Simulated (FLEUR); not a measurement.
# Collinear magnetic orders of CeMg with FLEUR

Aim: find out whether CeMg carries moments, and which collinear order costs least.

Program: FLEUR MaX-R8.1. Level of theory: PBE with U = 6 eV on Ce f; all-electron FLAPW, Dirac cores, scalar-relativistic bands. Results are calculated unless marked as measured.

Report form: the programs' logs are mostly left out.

## Step 1: The starting structure

It takes space group Pm-3m (No. 221, cubic). The conventional cell has a = 3.898 Å, b = 3.898 Å, c = 3.898 Å, α = 90.00°, β = 90.00°, γ = 90.00°. Nearest to Ce lie 8 Mg at 3.38 Å. Mg has 8 Ce at 3.38 Å nearest. Farther neighbours are not listed.

## Step 2: Run 1 (ferro +)

The parallel start comes first: it shows whether parallel moments hold. The U counters the self-interaction that shrinks the moments of a localised shell.

The file n_mmp_mat seeds the f occupations with whole cubic orbitals by Hund's first rule, so that the U acts from the first pass. inpgen writes inp.xml from crystal.txt; cutoffs, mixing, functional, smearing and local orbitals are then set in the file. The k list default-1 (kpts.xml, not shown) is a Γ-centred 6×6×6 mesh; where the ranks do not divide the number of points, some are split in two of half the weight.

Contents of inp.xml:

```
<?xml version="1.0" encoding="UTF-8" standalone="no"?>
<fleurInput fleurInputVersion="0.39">
   <comment>
      CeMg
   </comment>
   <calculationSetup>
      <cutoffs Kmax="3.6" Gmax="10.8" GmaxXC="10.8" numbands="0"/>
      <scfLoop itmax="130" minDistance="0.0001" maxIterBroyd="15" imix="Anderson" alpha="0.05" precondParam="0.0" spinf="2.0" sdNocoIR="T"/>
      <coreElectrons ctail="T" frcor="F" kcrel="0" coretail_lmax="0"/>
      <xcFunctional name="pbe" relativisticCorrections="F"/>
      <magnetism jspins="2"/>
      <soc l_soc="F" theta="0.0" phi="0.0" spav="F"/>
      <expertModes spex="0" secvar="F"/>
      <geometryOptimization l_f="F" forcealpha="1.0" forcemix="BFGS" epsdisp="0.00001" epsforce="0.00001"/>
      <ldaU l_linMix="F" mixParam="0.05" spinf="1.0"/>
   </calculationSetup>
   <cell>
      <bzIntegration valenceElectrons="22.0" mode="hist" fermiSmearingEnergy="0.00183747">
         <kPointListSelection listName="default-1"/>
         <xi:include xmlns:xi="http://www.w3.org/2001/XInclude" href="kpts.xml"> </xi:include>
      </bzIntegration>
      <xi:include xmlns:xi="http://www.w3.org/2001/XInclude" href="sym.xml"> </xi:include>
      <bulkLattice scale="1.0">
         <bravaisMatrix>
            <row-1>    7.3661524336908002     0.0000000000000000     0.0000000000000000</row-1>
            <row-2>    0.0000000000000000     7.3661524336908002     0.0000000000000000</row-2>
            <row-3>    0.0000000000000000     0.0000000000000000     7.3661524336908002</row-3>
         </bravaisMatrix>
      </bulkLattice>
   </cell>
   <atomSpecies>
      <species name="Cerium (Ce1.000" element="Ce" atomicNumber="58">
         <mtSphere radius="2.8" gridPoints="925" logIncrement="0.014"/>
         <atomicCutoffs lmax="10" lnonsphr="8"/>
         <electronConfig flipSpins="F">
            <coreConfig>(1s1/2) (2s1/2) (2p1/2) (2p3/2) (3s1/2) (3p1/2) (3p3/2) (4s1/2) (3d3/2) (3d5/2) (4p1/2) (4p3/2) (4d3/2) (4d5/2)</coreConfig>
            <valenceConfig>(5s1/2) (5p1/2) (5p3/2) (6s1/2) (5d3/2) (5d5/2) (4f5/2) (4f7/2)</valenceConfig>
            <stateOccupation state="(5d3/2)" spinUp="0.2" spinDown="0.2"/>
            <stateOccupation state="(5d5/2)" spinUp="0.3" spinDown="0.3"/>
            <stateOccupation state="(4f5/2)" spinUp="0.4285714285714" spinDown="0.0"/>
            <stateOccupation state="(4f7/2)" spinUp="0.5714285714286" spinDown="0.0"/>
         </electronConfig>
         <energyParameters s="6" p="6" d="5" f="4"/>
         <ldaU l="3" U="6.0" J="0.0" l_amf="F"/>
         <lo type="SCLO" l="0" n="5" eDeriv="0"/>
         <lo type="SCLO" l="1" n="5" eDeriv="0"/>
      </species>
      <species name="Magnesium (Mg)" element="Mg" atomicNumber="12">
         <mtSphere radius="2.8" gridPoints="925" logIncrement="0.013"/>
         <atomicCutoffs lmax="10" lnonsphr="8"/>
         <electronConfig flipSpins="F">
            <coreConfig>(1s1/2)</coreConfig>
            <valenceConfig>(2s1/2) (2p1/2) (2p3/2) (3s1/2)</valenceConfig>
         </electronConfig>
         <energyParameters s="3" p="3" d="3" f="4"/>
         <lo type="SCLO" l="0" n="2" eDeriv="0"/>
         <lo type="SCLO" l="1" n="2" eDeriv="0"/>
      </species>
   </atomSpecies>
   <atomGroups>
      <atomGroup species="Cerium (Ce1.000">
         <relPos label="                   1">1.000/2.000 1.000/2.000 1.000/2.000</relPos>
         <force calculate="T" relaxXYZ="TTT"/>
      </atomGroup>
      <atomGroup species="Magnesium (Mg)">
         <relPos label="                   2">.0000000000 .0000000000 .0000000000</relPos>
         <force calculate="T" relaxXYZ="TTT"/>
      </atomGroup>
   </atomGroups>
   <output dos="F" band="F" slice="F">
      <bandDOS minEnergy="-.5*Htr" maxEnergy="0.5*Htr" sigma="0.015" storeEVData="T"/>
      <plotting iplot="0" polar="F">
         <plot TwoD="T" vec1="  1.0  0.0  0.0" vec2="  0.0  1.0  0.0" vec3="  0.0  0.0  1.0" zero="  0.0  0.0  0.0" file="plot"/>
      </plotting>
      <moessbauerParams electricFieldGradient="F" isomerShift="F" coreHyperfine="F" valenceHyperfine="F"/>
   </output>
</fleurInput>
```

Contents of crystal.txt:

```
CeMg
&input film=F cartesian=F /
3.89800000000  0.00000000000  0.00000000000
0.00000000000  3.89800000000  0.00000000000
0.00000000000  0.00000000000  3.89800000000
1.8897261246
1.0 1.0 1.0

2
58 0.50000000000  0.50000000000  0.50000000000 : 1.000
12 0.00000000000  0.00000000000  0.00000000000

&kpt div1=6 div2=6 div3=6 gamma=T /
```

Started as:

```
$ OMP_NUM_THREADS=1 inpgen -f crystal.txt > inpgen.log  # inp.xml is then edited as shown
$ OMP_NUM_THREADS=1 mpirun -n 4 fleur_MPI > fleur.log
```

The job ended after 16 s (4 MPI ranks of Intel Xeon Platinum 8488C (Sapphire Rapids), shared host; peak memory 0.27 GiB; 63 s of CPU time).

Numbers from this step:

```yaml
free_energy: -246689.9615 eV
program_s_band_gap_on_this_mesh_in_a_metal_only_a_level_spacing: 0.04435 eV
magnetization: 1.162 μB
final_state: ferromagnetic
largest_moment: 1.044 μB
```

After 17 cycles the largest moment stands at 1.04 μB.

## Step 3: Order 2, typed as antiferro q=(0,1/2,1/2) +-

Reversing part of the moments tests the sign of the couplings between them.

This order needs a doubled cell of 4 atoms. The mesh is halved along the doubled vector, so that both cells sample the same points. The k list default-1 (kpts.xml, not shown) is a Γ-centred 6×3×6 mesh.

inp.xml: that of step 2 with these lines changed.

```diff
@@ -17,3 +17,3 @@
    <cell>
-      <bzIntegration valenceElectrons="22.0" mode="hist" fermiSmearingEnergy="0.00183747">
+      <bzIntegration valenceElectrons="44.0" mode="hist" fermiSmearingEnergy="0.00183747">
          <kPointListSelection listName="default-1"/>
@@ -25,4 +25,4 @@
             <row-1>    7.3661524336908002     0.0000000000000000     0.0000000000000000</row-1>
-            <row-2>    0.0000000000000000     7.3661524336908002     0.0000000000000000</row-2>
-            <row-3>    0.0000000000000000     0.0000000000000000     7.3661524336908002</row-3>
+            <row-2>    0.0000000000000000    14.7323048673816004     0.0000000000000000</row-2>
+            <row-3>    0.0000000000000000     7.3661524336908002     7.3661524336908002</row-3>
          </bravaisMatrix>
@@ -47,2 +47,18 @@
       </species>
+      <species name="Cerium (Ce-1.000" element="Ce" atomicNumber="58">
+         <mtSphere radius="2.8" gridPoints="925" logIncrement="0.014"/>
+         <atomicCutoffs lmax="10" lnonsphr="8"/>
+         <electronConfig flipSpins="F">
+            <coreConfig>(1s1/2) (2s1/2) (2p1/2) (2p3/2) (3s1/2) (3p1/2) (3p3/2) (4s1/2) (3d3/2) (3d5/2) (4p1/2) (4p3/2) (4d3/2) (4d5/2)</coreConfig>
+            <valenceConfig>(5s1/2) (5p1/2) (5p3/2) (6s1/2) (5d3/2) (5d5/2) (4f5/2) (4f7/2)</valenceConfig>
+            <stateOccupation state="(5d3/2)" spinUp="0.2" spinDown="0.2"/>
+            <stateOccupation state="(5d5/2)" spinUp="0.3" spinDown="0.3"/>
+            <stateOccupation state="(4f5/2)" spinUp="0.0" spinDown="0.4285714285714"/>
+            <stateOccupation state="(4f7/2)" spinUp="0.0" spinDown="0.5714285714286"/>
+         </electronConfig>
+         <energyParameters s="6" p="6" d="5" f="4"/>
+         <ldaU l="3" U="6.0" J="0.0" l_amf="F"/>
+         <lo type="SCLO" l="0" n="5" eDeriv="0"/>
+         <lo type="SCLO" l="1" n="5" eDeriv="0"/>
+      </species>
       <species name="Magnesium (Mg)" element="Mg" atomicNumber="12">
@@ -61,3 +77,7 @@
       <atomGroup species="Cerium (Ce1.000">
-         <relPos label="                   1">1.000/2.000 1.000/2.000 1.000/2.000</relPos>
+         <relPos label="                   1">1.000/2.000 .0000000000 1.000/2.000</relPos>
+         <force calculate="T" relaxXYZ="TTT"/>
+      </atomGroup>
+      <atomGroup species="Cerium (Ce-1.000">
+         <relPos label="                   2">1.000/2.000 1.000/2.000 1.000/2.000</relPos>
          <force calculate="T" relaxXYZ="TTT"/>
@@ -65,3 +85,4 @@
       <atomGroup species="Magnesium (Mg)">
-         <relPos label="                   2">.0000000000 .0000000000 .0000000000</relPos>
+         <relPos label="                   3">.0000000000 .0000000000 .0000000000</relPos>
+         <relPos label="                   4">.0000000000 1.000/2.000 .0000000000</relPos>
          <force calculate="T" relaxXYZ="TTT"/>
```

Contents of crystal.txt:

```
CeMg
&input film=F cartesian=F /
3.89800000000  0.00000000000  0.00000000000
0.00000000000  7.79600000000  0.00000000000
0.00000000000  3.89800000000  3.89800000000
1.8897261246
1.0 1.0 1.0

4
58 0.50000000000  0.00000000000  0.50000000000 : 1.000
58 0.50000000000  0.50000000000  0.50000000000 : -1.000
12 0.00000000000  0.00000000000  0.00000000000
12 0.00000000000  0.50000000000  0.00000000000

&kpt div1=6 div2=3 div3=6 gamma=T /
```

It took 75 s on 4 MPI ranks; peak memory 0.46 GiB; 5 min of CPU time.

Spin moment in the muffin-tin sphere by atom:

```csv
atom,spin moment in the muffin-tin sphere (μB)
Ce1,1.05
Ce2,-1.05
Mg3,0.00
Mg4,0.00
```

Numbers from this step:

```yaml
free_energy: -493379.9259 eV
program_s_band_gap_on_this_mesh_in_a_metal_only_a_level_spacing: 1.13e-7 eV
magnetization: 0 μB
final_state: antiferromagnetic
```

It lies 1.46 meV a seeded atom under the first start, and its largest moment is 1.05 μB against 1.04 μB.

## Step 4: Order 3, typed as antiferro q=(0,0,1/2) +-

The cell is doubled to 4 atoms to hold this order. The mesh is halved along the doubled vector, so that both cells sample the same points. The k list default-1 (kpts.xml, not shown) is a Γ-centred 6×6×3 mesh.

inp.xml: that of step 3 with these lines changed.

```diff
@@ -25,4 +25,4 @@
             <row-1>    7.3661524336908002     0.0000000000000000     0.0000000000000000</row-1>
-            <row-2>    0.0000000000000000    14.7323048673816004     0.0000000000000000</row-2>
-            <row-3>    0.0000000000000000     7.3661524336908002     7.3661524336908002</row-3>
+            <row-2>    0.0000000000000000     7.3661524336908002     0.0000000000000000</row-2>
+            <row-3>    0.0000000000000000     0.0000000000000000    14.7323048673816004</row-3>
          </bravaisMatrix>
@@ -77,3 +77,3 @@
       <atomGroup species="Cerium (Ce1.000">
-         <relPos label="                   1">1.000/2.000 .0000000000 1.000/2.000</relPos>
+         <relPos label="                   1">1.000/2.000 1.000/2.000 .0000000000</relPos>
          <force calculate="T" relaxXYZ="TTT"/>
@@ -85,4 +85,4 @@
       <atomGroup species="Magnesium (Mg)">
-         <relPos label="                   3">.0000000000 .0000000000 .0000000000</relPos>
-         <relPos label="                   4">.0000000000 1.000/2.000 .0000000000</relPos>
+         <relPos label="                   3">.0000000000 .0000000000 -1.000/4.000</relPos>
+         <relPos label="                   4">.0000000000 .0000000000 1.000/4.000</relPos>
          <force calculate="T" relaxXYZ="TTT"/>
```

Contents of crystal.txt:

```
CeMg
&input film=F cartesian=F /
3.89800000000  0.00000000000  0.00000000000
0.00000000000  3.89800000000  0.00000000000
0.00000000000  0.00000000000  7.79600000000
1.8897261246
1.0 1.0 1.0

4
58 0.50000000000  0.50000000000  0.25000000000 : 1.000
58 0.50000000000  0.50000000000  0.75000000000 : -1.000
12 0.00000000000  0.00000000000  0.00000000000
12 0.00000000000  0.00000000000  0.50000000000

&kpt div1=6 div2=6 div3=3 gamma=T /
```

Elapsed: 58 s, on 4 MPI ranks; peak memory 0.38 GiB.

Spin moment in the muffin-tin sphere by atom:

```csv
atom,spin moment in the muffin-tin sphere (μB)
Ce1,1.06
Ce2,-1.06
Mg3,0.00
Mg4,0.00
```

This step gave:

```
free energy                                                       : -493379.9228 eV
program's band gap on this mesh (in a metal only a level spacing) : 6.06e-8 eV
magnetization                                                     : 0 μB
final state                                                       : antiferromagnetic
```

It lies 0.121 meV a seeded atom over the first start, and its largest moment is 1.06 μB against 1.04 μB.

## Step 5: Ranking

Free energies are divided by the number of seeded atoms, so that cells of unlike size compare. Wavevectors q in the names are fractions of the primitive cell's reciprocal vectors.

Orders:

```csv
start,final state,typed order kept,energy over the lowest (meV a seeded atom),largest sphere moment (μB),net moment (μB a primitive cell),mesh matched,CPU time (s)
ferro +,ferromagnetic,yes,1.457,1.044,1.162,yes,63.37
"antiferro q=(0,1/2,1/2) +-",antiferromagnetic,yes,0,1.05,0,yes,299
"antiferro q=(0,0,1/2) +-",antiferromagnetic,yes,1.578,1.056,0,yes,232.2
```

## Step 6: Spin–orbit coupling, moments along [001]

Spin–orbit coupling ties the spins to the lattice and lets orbital moments form.

A new self-consistent run of the start antiferro q=(0,1/2,1/2) +-, with the moments along z. Here n_mmp_mat seeds f states of whole m by Hund's three rules. The k list default-1 (kpts.xml, not shown) is a Γ-centred 6×3×6 mesh.

inp.xml: that of step 2 with these lines changed.

```diff
@@ -6,3 +6,3 @@
    <calculationSetup>
-      <cutoffs Kmax="3.6" Gmax="10.8" GmaxXC="10.8" numbands="0"/>
+      <cutoffs Kmax="3.6" Gmax="10.8" GmaxXC="10.8" numbands="124"/>
       <scfLoop itmax="130" minDistance="0.0001" maxIterBroyd="15" imix="Anderson" alpha="0.05" precondParam="0.0" spinf="2.0" sdNocoIR="T"/>
@@ -11,3 +11,3 @@
       <magnetism jspins="2"/>
-      <soc l_soc="F" theta="0.0" phi="0.0" spav="F"/>
+      <soc l_soc="T" theta="0.0" phi="0.0" spav="F"/>
       <expertModes spex="0" secvar="F"/>
@@ -17,3 +17,3 @@
    <cell>
-      <bzIntegration valenceElectrons="22.0" mode="hist" fermiSmearingEnergy="0.00183747">
+      <bzIntegration valenceElectrons="44.0" mode="hist" fermiSmearingEnergy="0.00183747">
          <kPointListSelection listName="default-1"/>
@@ -25,4 +25,4 @@
             <row-1>    7.3661524336908002     0.0000000000000000     0.0000000000000000</row-1>
-            <row-2>    0.0000000000000000     7.3661524336908002     0.0000000000000000</row-2>
-            <row-3>    0.0000000000000000     0.0000000000000000     7.3661524336908002</row-3>
+            <row-2>    0.0000000000000000    14.7323048673816004     0.0000000000000000</row-2>
+            <row-3>    0.0000000000000000     7.3661524336908002     7.3661524336908002</row-3>
          </bravaisMatrix>
@@ -47,2 +47,18 @@
       </species>
+      <species name="Cerium (Ce-1.000" element="Ce" atomicNumber="58">
+         <mtSphere radius="2.8" gridPoints="925" logIncrement="0.014"/>
+         <atomicCutoffs lmax="10" lnonsphr="8"/>
+         <electronConfig flipSpins="F">
+            <coreConfig>(1s1/2) (2s1/2) (2p1/2) (2p3/2) (3s1/2) (3p1/2) (3p3/2) (4s1/2) (3d3/2) (3d5/2) (4p1/2) (4p3/2) (4d3/2) (4d5/2)</coreConfig>
+            <valenceConfig>(5s1/2) (5p1/2) (5p3/2) (6s1/2) (5d3/2) (5d5/2) (4f5/2) (4f7/2)</valenceConfig>
+            <stateOccupation state="(5d3/2)" spinUp="0.2" spinDown="0.2"/>
+            <stateOccupation state="(5d5/2)" spinUp="0.3" spinDown="0.3"/>
+            <stateOccupation state="(4f5/2)" spinUp="0.0" spinDown="0.4285714285714"/>
+            <stateOccupation state="(4f7/2)" spinUp="0.0" spinDown="0.5714285714286"/>
+         </electronConfig>
+         <energyParameters s="6" p="6" d="5" f="4"/>
+         <ldaU l="3" U="6.0" J="0.0" l_amf="F"/>
+         <lo type="SCLO" l="0" n="5" eDeriv="0"/>
+         <lo type="SCLO" l="1" n="5" eDeriv="0"/>
+      </species>
       <species name="Magnesium (Mg)" element="Mg" atomicNumber="12">
@@ -61,3 +77,7 @@
       <atomGroup species="Cerium (Ce1.000">
-         <relPos label="                   1">1.000/2.000 1.000/2.000 1.000/2.000</relPos>
+         <relPos label="                   1">1.000/2.000 .0000000000 1.000/2.000</relPos>
+         <force calculate="T" relaxXYZ="TTT"/>
+      </atomGroup>
+      <atomGroup species="Cerium (Ce-1.000">
+         <relPos label="                   2">1.000/2.000 1.000/2.000 1.000/2.000</relPos>
          <force calculate="T" relaxXYZ="TTT"/>
@@ -65,3 +85,4 @@
       <atomGroup species="Magnesium (Mg)">
-         <relPos label="                   2">.0000000000 .0000000000 .0000000000</relPos>
+         <relPos label="                   3">.0000000000 .0000000000 .0000000000</relPos>
+         <relPos label="                   4">.0000000000 1.000/2.000 .0000000000</relPos>
          <force calculate="T" relaxXYZ="TTT"/>
```

Contents of crystal.txt:

```
CeMg
&input film=F cartesian=F /
3.89800000000  0.00000000000  0.00000000000
0.00000000000  7.79600000000  0.00000000000
0.00000000000  3.89800000000  3.89800000000
1.8897261246
1.0 1.0 1.0

4
58 0.50000000000  0.00000000000  0.50000000000 : 1.000
58 0.50000000000  0.50000000000  0.50000000000 : -1.000
12 0.00000000000  0.00000000000  0.00000000000
12 0.00000000000  0.50000000000  0.00000000000

&soc 0.0000000 0.0000000 /
&kpt div1=6 div2=3 div3=6 gamma=T /
```

The job ended after 8.8 min (4 MPI ranks; peak memory 0.75 GiB).

Spin moment in the muffin-tin sphere by atom:

```csv
atom,spin moment in the muffin-tin sphere (μB)
Ce1,1.07
Ce2,-1.07
Mg3,0.00
Mg4,0.00
```

This step gave:

| Property | Result |
| --- | --- |
| free energy | -493379.4090 eV |
| program's band gap on this mesh (in a metal only a level spacing) | 8.11e-8 eV |
| magnetization | 0 μB |
| final state | antiferromagnetic |
| orbital moment along the spin | -2.908 μB |

Orbital moment in the sphere, along the spin axis by atom:

```csv
atom,"orbital moment in the sphere, along the spin axis (μB)"
Ce1,-2.91
Ce2,2.91
Mg3,0.00
Mg4,0.00
```

## Step 7: Results

```yaml
lowest_state_found: antiferromagnetic (typed antiferro q=(0,1/2,1/2) +-)
largest_site_spin_moment: 1.05 μB
next_finished_state: ferromagnetic, 1.46 meV a seeded atom higher
orbital_moment_on_the_atom_of_largest_spin_along_its_spin_spin_orbit_run: -2.91 μB
spin_plus_orbital_moment: Ce 1.84 μB
```

**Reading.** The lowest state found is antiferromagnetic, reached from the start antiferro q=(0,1/2,1/2) +-, with moments up to 1.05 μB. The two lowest states lie so close that the mesh, the functional or spin–orbit coupling could swap them. The orbital moment is antiparallel to the spin, as Hund's third rule has it for a shell under half filled. The f shell was seeded by Hund's rules, so the run need not end in the lowest state; crystal-field states that mix several m can carry less. Only 3 starts were tried; other patterns of signs, canted and longer-period orders were not. Open f shells have many stationary orbital fillings, so the state need not be the lowest, and spin-only moments miss the orbital part.

[Logs and program files are shortened in this print: banners, set-up blocks, solver, clock and traceback lines can be left out without a mark of their own.]

[Logs are printed without paths, hosts, clocks, repeated set-up lines and the standing remarks that a program may print on its own settings, such as how far it seeks lower states.]

[Hosts, paths, dates, database ids (printed as entryN), source tags and the programs' standing remarks are cut or masked in the printed files.]

[Where a cell is said to come from a database of computed structures, the database is the Materials Project.]
